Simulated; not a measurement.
# LiTaO3 (R3c): V_Ta, q = −1, part 2 of 2

One charge state (−1) of a vacancy in LiTaO3 (R3c), run in a cell of 80 host atoms with 1 Ta taken out.

Plane-wave PAW DFT, PBEsol; relaxation and single points of a defect supercell at fixed charge in a uniform background.

So far. Step 2 (Relaxation, PBEsol): Among the atoms that came to bonding distance: O67–O65 1.46 Å (from 2.72).

### Step 3. Single point

Level of this step: plane-wave PAW DFT, PBEsol; single point of a charged defect supercell on the structure relaxed with PBEsol.

Defect states can disperse in a cell of this size, so the energy is taken again at a 2×2×2 shifted mesh, on the relaxed structure. This run also reports how far each state near the gap is spread.

The sampling is now a 2×2×2 shifted mesh.

Input file qm1.point/input.yaml:

```yaml
crystal:
  checkpoint: "../qm1.relax_smeared.run"
  host: checkpoint
total_charge: -1
basis:
  ecutwfc: 420
  xc_grid: 2
hamiltonian:
  xc: pbesol
kpoints:
  mp_grid: { grid: [2, 2, 2], shift: [0.5, 0.5, 0.5] }
scf:
  occupations: { method: fermi_dirac, width: 0.01 }
  max_iter: 80
output:
  forces: true
  eigenvalues: true
  charged_corrections:
    epsilon: [5.06, 5.06, 5.17]
    static_epsilon: [42.66, 42.66, 37.55]
    defect_position: [0.499596, 0.499596, 0.499596]
  eigenstates: { localisation: true }
  populations: true
  band_densities: [{ bands: [v1, v1] }, { bands: [c1, c1] }]
  write_density: true
  write_potential: true
  volumetric_format: npy
checkpoint:
  read: "../qm1.relax_smeared.run"
  write: "../qm1.point.run"
  compress: false
  write_wavefunctions: false
  write_every: 100000
```

Command:

```bash
> dft run input.yaml --threads 4 --pin off --max-ram 14131MiB --backend cpu --events-out ev --progress --plain --runs-dir out
```

Numbers of over 12 decimals in the logs are rounded to 6 here.

The program printed:

```text
[...]
crystal.checkpoint: the structure is that of <dir>, a `relax` run, at its step 25: its result, under pbesol at a charge of -1 e; 79 atoms read, 0 with a starting moment; crystal.structure_sha256 for this input is
[...]
Crystal: 79 atoms, lattice volume = 840.170 Å³
Basis set: ecut = 420 eV, 16399 PW (Γ), exchange–correlation on 150×150×150 points (8 copies of the dense FFT grid, shifted against one another)
Bands: 345, of which v1, the nominal top of the filled ones, is band 266 counted from 1 (265 counted from 0)
Symmetry: 1 space group operations
[...]
k-points: 4 of 8 (time reversal used)
[...]
Stability of the state it starts from, as read at its close in the unpolarized treatment: not read negative (Ritz values of 1 − χ₀K, real part plus size of imaginary part, from 1.4 to 1.4, by its mixing steps under no symmetry)
[...]
iter 1 solved again at ethr=2.12e-5 eV; its pass at ethr=3.10e-3 eV (dr2=1.13e-1 eV) is discarded
[...]
SCF iter  22: F=-177338.652426 eV  HF=-177338.652426 eV  |F-HF|=7.92e-8  |Δ(HF+E_count)|=   8.88e-9  Δρ=2.95e-6  dr2=9.16e-8  ethr=1.88e-11  ⟨swp⟩=8.0  Hψ=7014  notcnv=0
SCF 1 converged in 22 iterations: F = -177338.652426 eV  dr2 = 9.16e-8
[...]
SCF converged after 22 iterations
Free energy (F): -177338.652426 eV
[...]
Internal energy: -177338.640636 eV  (E = F + TS)
E sigma→0 (E₀):  -177338.646531 eV
Entropy (-TS):   -0.011790 eV (-0.149 meV/atom)
Fermi energy:    7.283997 eV
[...]
--- Forces (eV/Å), atoms counted from 1 ---
  atom   1  Li     0.00082542     0.00257573     0.00059226
  atom   2  Li     0.00736828     0.00814262    -0.01251052
  [... 11 atoms left out ...]
  atom  14  O     -0.00027715     0.04172664     0.05001454
  [... 14 atoms left out ...]
  atom  29  O      0.01072133     0.02594133     0.02247574
  atom  30  Li    -0.00295602    -0.00459671     0.00450263
  [... 5 atoms left out ...]
  atom  36  O     -0.00128398     0.02011942     0.02421798
  [... 11 atoms left out ...]
  atom  48  O      0.03774490    -0.02019381    -0.00920298
  [... 1 atom left out ...]
  atom  50  Li    -0.00143666     0.01856364     0.02869590
  [... 4 atoms left out ...]
  atom  55  O      0.01319971    -0.00562170     0.04266969
  [... 4 atoms left out ...]
  atom  60  Li    -0.02001664    -0.00928885     0.01296802
  [... 6 atoms left out ...]
  atom  67  O      0.03603958     0.00117717    -0.00169252
  [... 12 atoms left out ...]
  max |Σ_I F_I| component: 2.18e-4 eV/Å
[...]
F Makov-Payne    = n/a  (the rows are of the electrons' constant alone; dft place-levels tells what screens the charge)
[...]
--- Band table (eV) ---
[...]
[... further k-points left out ...]
--- Löwdin populations: 79 sites ---
  site symbol       q [e]
     0     Li      2.2874
     1     Li      2.2716
  [... 11 atoms left out ...]
    13      O      6.6943
  [... 14 atoms left out ...]
    28      O      6.7134
    29     Li      2.2770
  [... 5 atoms left out ...]
    35      O      6.6734
  [... 11 atoms left out ...]
    47      O      6.7111
  [... 1 atom left out ...]
    49     Li      2.2804
  [... 4 atoms left out ...]
    54      O      6.6428
  [... 4 atoms left out ...]
    59     Li      2.2812
  [... 6 atoms left out ...]
    66      O      6.3773
  [... 12 atoms left out ...]
  spilling = 0.005388 (of n_electrons = 532.000000)
--- Band densities, each state counted as filled ---
  window                                       electrons  max residual (eV)  cut levels
  bands: [v1, v1]                               2.000000             4.4e-9           0
  bands: [c1, c1]                               2.000000             1.2e-6           0
```

Run time: 2.2 min. Hardware: 4 threads of Arm Neoverse V2, shared host; peak memory 5.1 GiB; 8.6 min of CPU time.

Reading the cycles: dr2 is the Hartree energy of the density residual (eV), the measure of convergence; HF is the Harris–Foulkes estimate of the energy, which meets the free energy F at convergence.

Under PBEsol at a 2×2×2 shifted mesh the largest force component on this structure is 0.17 eV/Å, so it isn't at rest in these settings.

States next to the filling edge at the first k-point, on the run's own zero (eigenstates.tsv). The participation number counts the atoms that a state is spread over, of 79; bands count from 0.

| spin | band | energy (eV) | occupation | participation | largest share on | share |
| --- | --- | --- | --- | --- | --- | --- |
| both | 260 | 7.079 | 2.00 | 29.4 | O36 | 0.09 |
| both | 261 | 7.136 | 2.00 | 20.3 | O36 | 0.13 |
| both | 262 | 7.162 | 2.00 | 17.2 | O29 | 0.16 |
| both | 263 | 7.192 | 2.00 | 15.9 | O48 | 0.15 |
| both | 264 | 7.223 | 2.00 | 15.3 | O36 | 0.21 |
| both | 265 | 7.246 | 1.96 | 8.0 | O67 | 0.25 |
| both | 266 | 7.339 | 0.01 | 11.1 | O55 | 0.23 |
| both | 267 | 10.842 | 0.00 | 16.2 | Ta32 | 0.15 |
| both | 268 | 11.093 | 0.00 | 21.4 | Ta73 | 0.09 |
| both | 269 | 11.160 | 0.00 | 24.2 | Ta3 | 0.09 |
| both | 270 | 11.261 | 0.00 | 21.8 | Ta32 | 0.11 |

Valence electrons by atom (Löwdin), nearest atoms first, with the excess over far atoms of the same element, which can also hold differences between inequivalent host sites (the log counts sites from 0):

| atom | distance from the centre (Å) | electrons | excess |
| --- | --- | --- | --- |
| O36 | 2.10 | 6.673 | -0.070 |
| O55 | 2.20 | 6.643 | -0.100 |
| O29 | 2.21 | 6.713 | -0.030 |
| O48 | 2.24 | 6.711 | -0.032 |
| O14 | 2.27 | 6.694 | -0.049 |
| Li2 | 2.27 | 2.272 | -0.015 |
| O67 | 2.70 | 6.377 | -0.366 |
| Li30 | 2.70 | 2.277 | -0.009 |

Electrostatic potential energy in the ab plane at fractional z = 0.500, through the centre, with atoms of Ta and O within 0.45 Å of it. With pseudopotentials it is smooth inside the atoms' cores, unlike the true potential.

Ten even steps from '0' (-43 eV) to '9' (15 eV), each cell a mean:
```
0015899999998620004789999999740
2125756899999864224776899999875
7667753589999988766775589999998
9888886579989999988898679988999
9999999999999999999999999999999
9999999999999999999999999999999
9999999999999999999999999999999
9999999999999999999999999999999
9999999778999999999999867898888
7899999756999999999999843587655
1479999988999999999999974477410
0047999999999999999999999888510
0015899999999999999999999999740
2125756899888999999999999999975
7667753489988899999998689999998
9888886579998899999998558999999
9999999999999999999999878999999
9999999999999999999999999999999
9999999999999999999999999999999
9999999999999999999999999999999
9999999888988788999999977898888
7899999866786445789999975687645
1579999986775200268999997687410
0047999999987200026899999998510
```
Columns run along a (10.9 Å; values clipped at the 3rd and 97th percentile), rows up along b (10.9 Å). Atoms in or near the plane, at fractional coordinates: Ta at (0.50, 0.00), Ta at (0.00, 0.50), Ta at (0.00, 0.00), O at (0.80, 0.60).

Valence density in the ab plane at fractional z = 0.500, through the centre, with atoms of Ta and O within 0.45 Å of it. It is the smooth field of the valence electrons, not physical close to the nuclei.

Ten even steps from '0' (0.0 e/Å³) to '9' (4.4 e/Å³), each cell a mean:
```
9962110000000159983110000000038
5652233100000013552123100000002
1111146410000000110124420000000
0000013420000011000001321000000
0000000110000000000000000000000
0000000000000000000000000000000
0000000000000000000000000000000
0000000000000000000000000000000
0000001221000000000000232100000
1000000243100000000000157410122
6200000012100000000000025521378
9830000000000000000000001111279
9962110000000000000000000000037
5652233100000000000000000000002
0111147410000000000002320000000
0000013420000000000001442000000
0000000110000000000000122000000
0000000000000000000000000000000
0000000000000000000000000000000
0000000000000000000000000000000
0000000121000000000000122100000
1000000133201222000000124310122
6200000013211588510000012311378
9830000000111499951000000010279
```
Columns run along a (10.9 Å), rows up along b (10.9 Å). Atoms in or near the plane, at fractional coordinates: Ta at (0.50, 0.00), Ta at (0.00, 0.50), Ta at (0.00, 0.00), O at (0.80, 0.60).

### Step 4. Summary of results

| Property | Result |
| --- | --- |
| charge | −1 |
| total moment | none, the run has no spin polarisation |
| energy gained in the first finished relaxation of this state as set up | 4.77 eV, from the randomly displaced start |
| largest displacement from the ideal sites | 0.93 Å |
| atoms nearest to the centre | O 2.10, O 2.20, O 2.21, O 2.24, O 2.27, Li 2.27 Å |
| states at the filling edge | filled in part |

At charge −1 the cell relaxes by 4.77 eV from its start (a figure that depends in part on that start) in its first finished relaxation; after the last one (PBEsol) atoms stand up to 0.93 Å from the ideal sites. The energy fell by 4.769 eV from the randomly displaced start; against the sites as typed, O67 ends farthest off, by 0.93 Å, once the mean shift is taken out. Under PBEsol at a 2×2×2 shifted mesh, some levels at the filling edge are filled in part, under a smearing of 0.01 eV. Fixed occupations did not converge here, and a width of 0.01 eV did. Keep in mind: PBEsol makes the gap too small and tends to spread out bound carriers; spin–orbit coupling, which can matter with heavy atoms, is left out; force components of up to 0.17 eV/Å remain in a run at the final settings.

[Logs are printed without paths, hosts, clocks, repeated set-up lines and the standing remarks that a program may print on its own settings, such as how far it seeks lower states.]

[Hosts, paths, dates, database ids (printed as entryN), source tags and the programs' standing remarks are cut or masked in the printed files.]

[A defect's name tells the site on which it was built; relaxed atoms can leave that site.]

[For some hosts the program warned that the k-mesh of the response run may be too coarse for force constants and the static dielectric constant; such warnings are not shown here.]
